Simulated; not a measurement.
```cif
data_mgsc
_symmetry_space_group_name_H-M 'Pm-3m'
_symmetry_Int_Tables_number 221
_cell_length_a 3.5628
_cell_length_b 3.5628
_cell_length_c 3.5628
_cell_angle_alpha 90.000
_cell_angle_beta 90.000
_cell_angle_gamma 90.000
_cell_volume 45.23
loop_
_atom_site_label
_atom_site_type_symbol
_atom_site_symmetry_multiplicity
_atom_site_Wyckoff_symbol
_atom_site_fract_x
_atom_site_fract_y
_atom_site_fract_z
_atom_site_occupancy
Mg1 Mg 1 a 0.00000 0.00000 0.00000 1
Sc1 Sc 1 b 0.50000 0.50000 0.50000 1
_calc_subject 'Lattice dynamics of MgSc (Pm-3m)'
_calc_method 'DFT PBEsol, scalar-relativistic, plane waves, PAW'
_calc_program 'unnamed code'
_calc_settings_of_one_run 'cutoff 420 eV, 12×12×12 k-mesh, 4×4×4 q-mesh, Methfessel-Paxton occupations, smearing width 0.15 eV'
_calc_cost '4 runs, 7.1 min in all on 4 threads of Arm Neoverse N1, shared host (the runs of this entry)'
_calc_notes 'With no gap, or one that is small against the smearing, the frequencies hang on the k mesh and the smearing, most of all near Kohn anomalies. The phonon runs are without spin polarisation, although the cell has an odd electron count. These are harmonic frequencies at zero temperature: anharmonic shifts, linewidths and thermal expansion are left out.'
_calc_space_group_after_relaxation_within_0p01_a 'Pm-3m'
_calc_volume_per_atom '22.6 Å³'
_calc_electronic_character 'no gap on this mesh'
_calc_highest_optical_mode_at_the_zone_centre_no_lo_to_term '265 cm⁻¹'
_calc_lowest_optical_zone_centre_mode '265 cm⁻¹'
_calc_lowest_mode_on_the_q_mesh_acoustic_modes_at_gamma_apart '51.4 cm⁻¹'
_calc_highest_frequency_on_the_path_or_at_a_solved_wavevector '266 cm⁻¹'
_calc_zero_point_energy_per_atom '33.1 meV'
_calc_heat_capacity_at_300_k '23.3 J/(mol atoms K)'
_calc_vibrational_entropy_at_300_k '31.8 J/(mol atoms K)'
_calc_debye_temperature_second_moment '352 K'
_calc_imaginary_modes_on_the_4x4x4_q_mesh 'none'
```

[Logs are printed without paths, hosts, clocks, repeated set-up lines and the standing remarks that a program may print on its own settings, such as how far it seeks lower states.]

[Hosts, paths, dates, database ids (printed as entryN), source tags and the programs' standing remarks are cut or masked in the printed files.]
